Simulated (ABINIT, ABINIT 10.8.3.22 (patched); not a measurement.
**KF (Carobbiite): changed settings of a GW run in ABINIT**

What do changed inputs do to GW on KF (Carobbiite)?

Calculated with ABINIT 10.8.3.22 (patched build); PBE and many-body steps on it, plane waves.

### Step 1. Starting point

Symmetry: Fm-3m, No. 225, cubic system. The conventional cell has a = 5.344 Å, b = 5.344 Å, c = 5.344 Å, α = 90.00°, β = 90.00°, γ = 90.00°. K has 6 F at 2.67 Å nearest. Nearest to F lie 6 K at 2.67 Å. Farther neighbours and most contacts between anions are not listed.

The cell and positions come from the Crystallography Open Database and are kept as given unless a step says otherwise.

### Step 2. Screening, 4×4×4 mesh, 48 bands, screening to 122.5 eV

This step: ABINIT 10.8.3.22 (patched build); RPA screening on PBE, plane waves, norm-conserving pseudopotentials.

The RPA dielectric matrix is built and inverted for each q.

The input, run.abi:

```
acell 3*1.0 Angstrom
rprim 
  -0.000000000000 2.671850000000 2.671850000000
  2.671850000000 -0.000000000000 2.671850000000
  2.671850000000 2.671850000000 0.000000000000
ntypat 2
znucl 19 9
natom 2
typat 1 2
xred 
  0.000000000000 0.000000000000 0.000000000000
  0.500000000000 0.500000000000 0.500000000000
pp_dirpath "pseudos"
pseudos "K.upf, F.upf"
ecut 36
ngkpt 4 4 4
nshiftk 1
shiftk 0 0 0
kptopt 1
chksymbreak 0
istwfk *1
occopt 1
irdwfk 1
optdriver 3
nband 48
ecuteps 4.5
inclvkb 2
awtr 1
symchi 1
indata_prefix "in"
outdata_prefix "out"
tmpdata_prefix "tmp"
```

Started as:

```bash
$ abinit run.abi > log
```

Output:

```text
.Version 10.8.3.22 of ABINIT. v10.8.2 released Aug 2026.

 Symmetries : space group Fm -3 m (#225); Bravais cF (face-center cubic)
[... echo of the input left out ...]
== DATASET  1 ==================================================================
-   mpi_nproc: 1, omp_nthreads: -1 (-1 if OMP is not activated)

--- !DatasetInfo
iteration_state: {dtset: 1, }
dimensions: {natom: 2, nkpt: 8, mband: 48, nsppol: 1, nspinor: 1, nspden: 1, mpw: 2685, }
cutoff_energies: {ecut:  36.0, pawecutdg:  -1.0, }
electrons: {nelect:   1.60000000E+01, charge:   0.00000000E+00, occopt:   1.00000000E+00, tsmear:   1.00000000E-02, }

 SCREENING: Calculation of the susceptibility and dielectric matrices

 Based on a program developped by R.W. Godby, V. Olevano, G. Onida, and L. Reining.
 Incorporated in ABINIT by V. Olevano, G.-M. Rignanese, and M. Torrent.
.Using double precision arithmetic ; gwpc =  8

[... cell and pseudopotentials left out ...]
--------------------------------------------------------------------------------

 ==== K-mesh for the wavefunctions ====
 Number of points in the irreducible wedge :     8
[... list of points left out ...]
 Together with 48 symmetry operations and time-reversal symmetry
 yields    64 points in the full Brillouin Zone.

 ==== Q-mesh for the screening function ====
 Number of points in the irreducible wedge :     8
[... list of points left out ...]
 Together with 48 symmetry operations and time-reversal symmetry
 yields    64 points in the full Brillouin Zone.

 setmesh: FFT mesh size selected  =    25x   25x   25
          total number of points  =        15625

 vcoul_init : cutoff-mode = AUXILIARY_FUNCTION
 q-points for optical limit:   1
     1)      0.000010    0.000020    0.000030

- screening: taking advantage of time-reversal symmetry
- Maximum band index for partially occupied states nbvw = 8
- Remaining bands to be divided among processors   nbcw = 40
- Number of bands treated by each node ~40

 Number of electrons calculated from density =   16.0000; Expected =   16.0000
 average of density, n =  0.062152
 r_s =    1.5661
 omega_plasma =   24.0483 [eV]

 calculating chi0 at frequencies [eV] :
  1    0.000000E+00    0.000000E+00
  2    0.000000E+00    2.404829E+01

--------------------------------------------------------------------------------
  q-point number  1        q = ( 0.000000, 0.000000, 0.000000) [r.l.u.]
--------------------------------------------------------------------------------
[... chi0 elements left out ...]
 For q-point:  0.000010 0.000020 0.000030
  dielectric constant =   1.8936
  dielectric constant without local fields =   2.0933

  Average fulfillment of the sum rule on Im[epsilon] for q-point    1 :     47.00  [%]
[... wings left out ...]
  q-point number  2        q = ( 0.250000, 0.000000, 0.000000) [r.l.u.]
--------------------------------------------------------------------------------
[... chi0 elements left out ...]
  Average fulfillment of the sum rule on Im[epsilon] for q-point    2 :     61.72  [%]

 [... 6 further q-points ...]
```

Wall time 14 s (1 MPI rank of Arm Neoverse V2, shared host); peak memory 0.18 GiB.

This step gave:

```yaml
eps_infinity_with_local_fields_on_this_mesh_along_the_program_s_q_direction: 1.894
the_same_without_local_fields: 2.093
plasma_frequency: 24.05 eV
plane_waves_in_the_screening_matrix: 113
```

Local fields lower ε∞ by 10 %. On a Γ-centred mesh this coarse the value itself is usually too large, while a short band sum pulls it down.

### Step 3. Base

The self-energy is evaluated for the states that the input lists, and the levels follow from it, in one-shot runs by the linearised quasiparticle equation.

This step: G0W0 on PBE, plane waves, norm-conserving pseudopotentials.

Edit run.abi of step 2 so:

```diff
@@ -23,8 +23,15 @@
 irdwfk 1
-optdriver 3
+optdriver 4
 nband 48
+gwcalctyp 0
+ecutsigx 36
+symsigma 1
+nkptgw 1
+kptgw 
+  0.0000000000 0.0000000000 0.0000000000
+bdgw 
+  6 12
 ecuteps 4.5
-inclvkb 2
-awtr 1
-symchi 1
+irdscr 1
+ppmodel 1
 indata_prefix "in"
```

Started as:

```bash
$ abinit run.abi > log
```

Output:

```text
.Version 10.8.3.22 of ABINIT. v10.8.2 released Aug 2026.

 Symmetries : space group Fm -3 m (#225); Bravais cF (face-center cubic)
[... echo of the input left out ...]
== DATASET  1 ==================================================================
-   mpi_nproc: 1, omp_nthreads: -1 (-1 if OMP is not activated)

--- !DatasetInfo
iteration_state: {dtset: 1, }
dimensions: {natom: 2, nkpt: 8, mband: 48, nsppol: 1, nspinor: 1, nspden: 1, mpw: 2685, }
cutoff_energies: {ecut:  36.0, pawecutdg:  -1.0, }
electrons: {nelect:   1.60000000E+01, charge:   0.00000000E+00, occopt:   1.00000000E+00, tsmear:   1.00000000E-02, }

 SIGMA: Calculation of the GW corrections

 Based on a program developped by R.W. Godby, V. Olevano, G. Onida, and L. Reining.
 Incorporated in ABINIT by V. Olevano, G.-M. Rignanese, and M. Torrent.
.Using double precision arithmetic ; gwpc =  8

[... cell and pseudopotentials left out ...]
--------------------------------------------------------------------------------

 ==== K-mesh for the wavefunctions ====
 Number of points in the irreducible wedge :     8
[... list of points left out ...]
 Together with 48 symmetry operations and time-reversal symmetry
 yields    64 points in the full Brillouin Zone.

 ==== Q-mesh for screening function ====
 Number of points in the irreducible wedge :     8
[... list of points left out ...]
 Together with 48 symmetry operations and time-reversal symmetry
 yields    64 points in the full Brillouin Zone.

 vcoul_init : cutoff-mode = AUXILIARY_FUNCTION
 q-points for optical limit:   1
     1)      0.000010    0.000020    0.000030
 setmesh: FFT mesh size selected  =    40x   40x   40
          total number of points  =        64000

 Number of electrons calculated from density =   16.0000; Expected =   16.0000
 average of density, n =  0.062152
 r_s =    1.5661
 omega_plasma =   24.0483 [eV]

 === KS Band Gaps ===
  >>>> For spin  1
   Minimum direct gap =   6.1994 [eV], located at k-point      :   0.0000  0.0000  0.0000
   Fundamental gap    =   6.1994 [eV], Top of valence bands at :   0.0000  0.0000  0.0000
                                       Bottom of conduction at :   0.0000  0.0000  0.0000
 SIGMA fundamental parameters:
 PLASMON POLE MODEL  1
 number of plane-waves for SigmaX                 2685
 number of plane-waves for SigmaC and W            113
 number of plane-waves for wavefunctions          2685
 number of bands                                    48
 number of independent spin polarizations            1
 number of spinorial components                      1
 number of k-points in IBZ                           8
 number of q-points in IBZ                           8
 number of symmetry operations                      48
 number of k-points in BZ                           64
 number of q-points in BZ                           64
 number of frequencies for dSigma/dE                 9
 frequency step for dSigma/dE [eV]                0.25
 number of omega for Sigma on real axis              0
 max omega for Sigma on real axis  [eV]           0.00
 zcut for avoiding poles [eV]                     0.10

 EPSILON^-1 parameters (SCR file):
 dimension of the eps^-1 matrix on file            113
 dimension of the eps^-1 matrix used               113
 number of plane-waves for wavefunctions          2685
 number of bands                                    48
 number of q-points in IBZ                           8
 number of frequencies                               2
 number of real frequencies                          1
 number of imag frequencies                          1

 matrix elements of self-energy operator (all in [eV])

 Perturbative Calculation

--- !SelfEnergy_ee
iteration_state: {dtset: 1, }
kpoint     : [   0.000,    0.000,    0.000, ]
spin       : 1
KS_gap     :    6.199
QP_gap     :    9.541
Delta_QP_KS:    3.342
data: !SigmaeeData |
     Band     E0 <VxcDFT>   SigX SigC(E0)      Z dSigC/dE  Sig(E)    E-E0       E
        6   0.131 -21.899 -29.492   4.921   0.814  -0.229 -24.074  -2.175  -2.045
        7   0.131 -21.899 -29.492   4.921   0.814  -0.229 -24.074  -2.175  -2.045
        8   0.131 -21.899 -29.492   4.921   0.814  -0.229 -24.074  -2.175  -2.045
        9   6.330  -7.969  -4.003  -2.671   0.900  -0.111  -6.803   1.167   7.497
       10  10.825 -10.841  -4.968  -2.719   0.894  -0.119  -8.022   2.819  13.644
       11  10.825 -10.841  -4.968  -2.719   0.894  -0.119  -8.022   2.819  13.644
       12  10.825 -10.841  -4.968  -2.719   0.894  -0.119  -8.022   2.819  13.644

== END DATASET(S) ==============================================================
================================================================================

 -outvars: echo values of variables after computation  --------
           etotal      0.0000000000E+00
            nband          48
             nkpt           8
          spgroup         225
 [... the other variables as echoed above ...]

 Calculation completed.
```

It took 3.7 s on 1 MPI rank; peak memory 0.18 GiB.

This step gave:

```yaml
g0w0_gap_on_the_points_computed: 9.542 eV
starting_gap_on_the_mesh: 6.200 eV
k_of_the_valence_top: 0, 0, 0
k_of_the_conduction_bottom: 0, 0, 0
z_at_the_valence_top: 0.814
z_at_the_conduction_bottom: 0.9
least_direct_g0w0_gap_on_the_computed_points: 9.542 eV
```

The gap on the mesh goes from 6.20 eV to 9.54 eV, a correction of +3.34 eV.

### Step 4. Coulomb singularity

Edit run.abi of step 3 so:

```diff
@@ -36,2 +36,3 @@
 ppmodel 1
+gw_icutcoul 7
 indata_prefix "in"
```

Started as:

```bash
$ abinit run.abi > log
```

Output:

```text
.Version 10.8.3.22 of ABINIT. v10.8.2 released Aug 2026.

 Symmetries : space group Fm -3 m (#225); Bravais cF (face-center cubic)
[... echo of the input left out ...]
== DATASET  1 ==================================================================
-   mpi_nproc: 1, omp_nthreads: -1 (-1 if OMP is not activated)

--- !DatasetInfo
iteration_state: {dtset: 1, }
dimensions: {natom: 2, nkpt: 8, mband: 48, nsppol: 1, nspinor: 1, nspden: 1, mpw: 2685, }
cutoff_energies: {ecut:  36.0, pawecutdg:  -1.0, }
electrons: {nelect:   1.60000000E+01, charge:   0.00000000E+00, occopt:   1.00000000E+00, tsmear:   1.00000000E-02, }

 SIGMA: Calculation of the GW corrections

 Based on a program developped by R.W. Godby, V. Olevano, G. Onida, and L. Reining.
 Incorporated in ABINIT by V. Olevano, G.-M. Rignanese, and M. Torrent.
.Using double precision arithmetic ; gwpc =  8

[... cell and pseudopotentials left out ...]
--------------------------------------------------------------------------------

 ==== K-mesh for the wavefunctions ====
 Number of points in the irreducible wedge :     8
[... list of points left out ...]
 Together with 48 symmetry operations and time-reversal symmetry
 yields    64 points in the full Brillouin Zone.

 ==== Q-mesh for screening function ====
 Number of points in the irreducible wedge :     8
[... list of points left out ...]
 Together with 48 symmetry operations and time-reversal symmetry
 yields    64 points in the full Brillouin Zone.

 vcoul_init : cutoff-mode = AUX_GB
 q-points for optical limit:   1
     1)      0.000010    0.000020    0.000030
 setmesh: FFT mesh size selected  =    40x   40x   40
          total number of points  =        64000

 Number of electrons calculated from density =   16.0000; Expected =   16.0000
[...]
number of q-points in BZ                           64
 number of frequencies for dSigma/dE                 9
 frequency step for dSigma/dE [eV]                0.25
 number of omega for Sigma on real axis              0
 max omega for Sigma on real axis  [eV]           0.00
 zcut for avoiding poles [eV]                     0.10

 EPSILON^-1 parameters (SCR file):
 dimension of the eps^-1 matrix on file            113
 dimension of the eps^-1 matrix used               113
 number of plane-waves for wavefunctions          2685
 number of bands                                    48
 number of q-points in IBZ                           8
 number of frequencies                               2
 number of real frequencies                          1
 number of imag frequencies                          1

 matrix elements of self-energy operator (all in [eV])

 Perturbative Calculation

--- !SelfEnergy_ee
iteration_state: {dtset: 1, }
kpoint     : [   0.000,    0.000,    0.000, ]
spin       : 1
KS_gap     :    6.199
QP_gap     :    9.555
Delta_QP_KS:    3.356
data: !SigmaeeData |
     Band     E0 <VxcDFT>   SigX SigC(E0)      Z dSigC/dE  Sig(E)    E-E0       E
        6   0.131 -21.899 -29.528   4.929   0.814  -0.229 -24.096  -2.197  -2.066
        7   0.131 -21.899 -29.528   4.929   0.814  -0.229 -24.096  -2.197  -2.066
        8   0.131 -21.899 -29.528   4.929   0.814  -0.229 -24.096  -2.197  -2.066
        9   6.330  -7.969  -4.003  -2.679   0.900  -0.111  -6.811   1.159   7.489
       10  10.825 -10.841  -4.968  -2.727   0.893  -0.119  -8.031   2.810  13.635
       11  10.825 -10.841  -4.968  -2.727   0.893  -0.119  -8.031   2.810  13.635
       12  10.825 -10.841  -4.968  -2.727   0.893  -0.119  -8.031   2.810  13.635

== END DATASET(S) ==============================================================
================================================================================

 -outvars: echo values of variables after computation  --------
           etotal      0.0000000000E+00
            nband          48
             nkpt           8
          spgroup         225
 [... the other variables as echoed above ...]

 Calculation completed.
```

It took 3.7 s on 1 MPI rank; peak memory 0.18 GiB.

This step gave:

| Property | Result |
| --- | --- |
| G0W0 gap on the points computed | 9.555 eV |
| starting gap on the mesh | 6.200 eV |
| k of the valence top | 0, 0, 0 |
| k of the conduction bottom | 0, 0, 0 |
| Z at the valence top | 0.814 |
| Z at the conduction bottom | 0.9 |
| least direct G0W0 gap on the computed points | 9.555 eV |

Against G0W0 in ABINIT (4×4×4 mesh, 48 bands, screening to 122.5 eV, Godby-Needs plasmon pole), the gap moves by +0.013 eV.

### Step 5. Side by side

Times are wall times on 1 MPI rank of Arm Neoverse V2, shared host, good to a factor of about two. A run's time includes the screening step that it read.

```
                run   mesh  bands  screening cutoff (eV)  DFT gap (eV)  gap on the mesh (eV)  direct (eV)  ε∞ used  time
               base  4×4×4     48                  122.5         6.200                 9.542        9.542     1.89  17 s
Coulomb singularity  4×4×4     48                  122.5         6.200                 9.555        9.555     1.89  17 s
```

### Step 6. What came out

```
base                : 9.542 eV
Coulomb singularity : 9.555 eV
known limits        : not at the basis limit; coarse k mesh
```

In words: Coulomb singularity: +0.013 eV against base (keys changed: gw_icutcoul). Bands and cutoff are finite, so the gap is not at the basis limit. The miss can reach some tenths of an eV and take either sign; the mesh is an error of its own. In the G0W0 runs levels were corrected at 1 k point alone, so a gap called «on the mesh» is the least over those, and an edge elsewhere would be missed. The 4×4×4 mesh is coarse for this cell, which bears on the long-range parts of exchange and screening.

[Paths, hosts, dates, memory and timing lines, banners, echoed tables and standing remarks are left out of the program output.]

[Logs are printed without paths, hosts, clocks, repeated set-up lines and the standing remarks that a program may print on its own settings, such as how far it seeks lower states.]

[Runs of the session that timed out or met a known fault of the program may be left out.]

[Hosts, paths, dates, database ids (printed as entryN), source tags and the programs' standing remarks are cut or masked in the printed files.]

[G0W0 gaps are taken among the corrected bands and points alone; a level outside them can change the order at an edge.]

[Where the unnamed code stands beside ABINIT at settings called matched, ABINIT's density can come from a denser mesh and the files from another edition; pairs whose starting gaps differed by over 0.03 eV were left out, so agreement reads better than it is.]
